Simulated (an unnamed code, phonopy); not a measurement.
# RbH: highest at Gamma without the LO-TO term against volume, fitted and tested on a withheld row

The database entry behind the starting cell differs from later determinations by our own check (0.1 to 0.3 % short, probably kX units), so it need not match the best structure at ambient conditions.

System: RbH, 1 Rb and 1 H in the cell, space group Fm-3m. From the study “RbH (Fm-3m): phonons against volume”.

Method: DFT LDA, scalar-relativistic, plane waves, PAW (unnamed code). Settings shared by all rows: cutoff 420 eV.

Results; the value marked ? is withheld:

```
volume (Å³/atom)  highest at Gamma without the LO-TO term (cm⁻¹)
          23.491                                          508.08
          23.854                                          494.91
          24.218                                          481.99
          24.581                                          469.30
          24.944                                               ?
          25.429                                          440.50
```

Choose a law, fit it, and give the withheld highest at Gamma without the LO-TO term (volume = 24.944 Å³/atom).

**Law.** A mode with a constant Grüneisen parameter γ obeys ln ω = const − γ ln V, a straight line in u = ln(V/24.581). In symbols, ln ω = c0 + c1 u, with highest at Gamma without the LO-TO term in cm⁻¹.

**Fit.** Least squares on 5 rows: the means are -0.011268 for u and 6.1704 for ln ω; the sums about the means are Sxx = 0.0036953 and Sxy = -0.00666083. So c1 = Sxy/Sxx = -1.8025 and c0 = 6.1704 − c1 × (-0.011268) = 6.15009.

```
volume (Å³/atom)          u    ln ω  computed      fit  computed − fit
          23.491  -0.045356  6.2306    508.08  508.693          -0.613
          23.854  -0.030022  6.2044    494.91  494.825           0.085
          24.218  -0.014878  6.1779    481.99  481.501           0.489
          24.581          0  6.1512    469.30  468.760           0.540
          25.429   0.033916  6.0879    440.50  440.961          -0.461
```

The slope gives γ = −c1 = 1.8: the frequency falls as the cell expands.

**Prediction.** At volume = 24.944 Å³/atom, u = 0.01466, the fit gives ln ω = 6.1237, so the law predicts 456.535 cm⁻¹. The computed value is 456.79 cm⁻¹, 0.255 above the prediction (0.1 % of it). The row lies between fitted rows, so this is an interpolation.

Measured cost of this study's runs, whether or not they are used above (unnamed code, LDA, RbH, 2 atoms, cutoff 420 eV), all on 2 threads of Arm Neoverse V2, shared host:

| run | k-mesh | q-mesh | runs | wall time |
| --- | --- | --- | --- | --- |
| SCF | 6×6×6 | – | 1 | 0.78 s |
| cell relaxation | 8×8×8 | – | 3 | 2 to 5.8 s each |
| DFPT phonons | 8×8×8 | 4×4×4 | 6 | 1.9 to 2.2 min each |
| SCF | 8×8×8 | – | 5 | 0.96 to 1.3 s each |

[Logs are printed without paths, hosts, clocks, repeated set-up lines and the standing remarks that a program may print on its own settings, such as how far it seeks lower states.]

[Hosts, paths, dates, database ids (printed as entryN), source tags and the programs' standing remarks are cut or masked in the printed files.]

[A step with changed settings may run another functional than the one named; its input shows which.]
